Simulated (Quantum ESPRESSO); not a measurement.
## SrO: heat capacity C_V against temperature, fitted and tested on a withheld row

The database entry behind the starting cell differs from later determinations by our own check (about 0.5 % short), so it need not match the best structure at ambient conditions.

System: SrO, 1 Sr and 1 O in the cell, space group Fm-3m. Cell as run: a = 3.579, b = 3.579, c = 3.579 Å, angles 60.0, 60.0, 60.0°, 2 atoms. From the study “SrO (Fm-3m): phonons by linear response”.

Method: DFT LDA, scalar-relativistic, plane waves, PseudoDojo norm-conserving pseudopotentials (Quantum ESPRESSO 7.5). Settings shared by all rows: cutoff 92 Ry, 8×8×8 k-mesh, fixed occupations, 4×4×4 q-mesh, acoustic sum rule “simple”, DOS mesh 15×15×15. These are harmonic frequencies at zero temperature: anharmonic shifts and linewidths and thermal expansion are left out.

Harmonic thermodynamic functions per atom, summed over the density of states scaled to three modes an atom; melting is ignored.

The table, with one value held back:

```
temperature (K)  heat capacity C_V (J/mol-atom/K)
              0                              0.00
             50                              4.24
            100                             12.01
            200                             19.71
            300                             22.31
            400                                 ?
            500                             23.93
            600                             24.23
            700                             24.41
            800                             24.54
            900                             24.62
           1000                             24.68
```

What heat capacity C_V should the row at temperature = 400 K hold? Fit a suitable law to the other rows.

**Law.** At high temperature the harmonic heat capacity approaches 3R as C_V = 3R (1 − Θ²/20T² + b/T⁴), a parabola in 1/T², with Θ the second-moment Debye temperature. Only rows above 0.85 × 3R are used. In symbols, C_V = c0 + c1 w + c2 w², w = 10⁴/T², with heat capacity C_V in J/mol-atom/K.

**Fit.** Least squares on 7 rows gives c0 = 24.9396, c1 = -26.1722 and c2 = 22.557.

```
temperature (K)         w  computed     fit  computed − fit
            300   0.11111     22.31  22.310           0.000
            500      0.04     23.93  23.929           0.001
            600  0.027778     24.23  24.230           0.000
            700  0.020408     24.41  24.415          -0.005
            800  0.015625     24.54  24.536           0.004
            900  0.012346     24.62  24.620           0.000
           1000      0.01     24.68  24.680           0.000
```

The intercept, 24.94, stands against 3R = 24.94 J/(mol K). From the linear term, Θ = √(−20 × 10⁴ c1 / c0) = 458 K.

**Prediction.** At temperature = 400 K, w = 0.0625, so the law predicts 23.392 J/mol-atom/K. The computed value is 23.39 J/mol-atom/K, within one unit of its last digit of the prediction. The row lies between fitted rows, so this is an interpolation. The miss is of the size of the rounding of the printed values.

Measured cost of this study's runs, whether or not they are used above (LDA, SrO, 2 atoms, k-mesh 8×8×8, cutoff 92 Ry), on shared hosts:

| program | run | q-mesh | hardware | wall time |
| --- | --- | --- | --- | --- |
| Quantum ESPRESSO's pw.x | SCF | – | 4 MPI ranks of Arm Neoverse V1 | 8.6 s |
| Quantum ESPRESSO's ph.x | phonons by linear response | 4×4×4 | 4 MPI ranks of Arm Neoverse V1 | 50 min |
| Quantum ESPRESSO's matdyn.x | phonon density of states | 4×4×4 | 1 thread of Arm Neoverse V1 | 4.3 s |

Each time is that of one step. Some steps read the files of earlier runs, which need not all be listed here.

[Host names and launcher messages were left out of these logs when they were recorded.]

[Logs are printed without paths, hosts, clocks, repeated set-up lines and the standing remarks that a program may print on its own settings, such as how far it seeks lower states.]

[Hosts, paths, dates, database ids (printed as entryN), source tags and the programs' standing remarks are cut or masked in the printed files.]
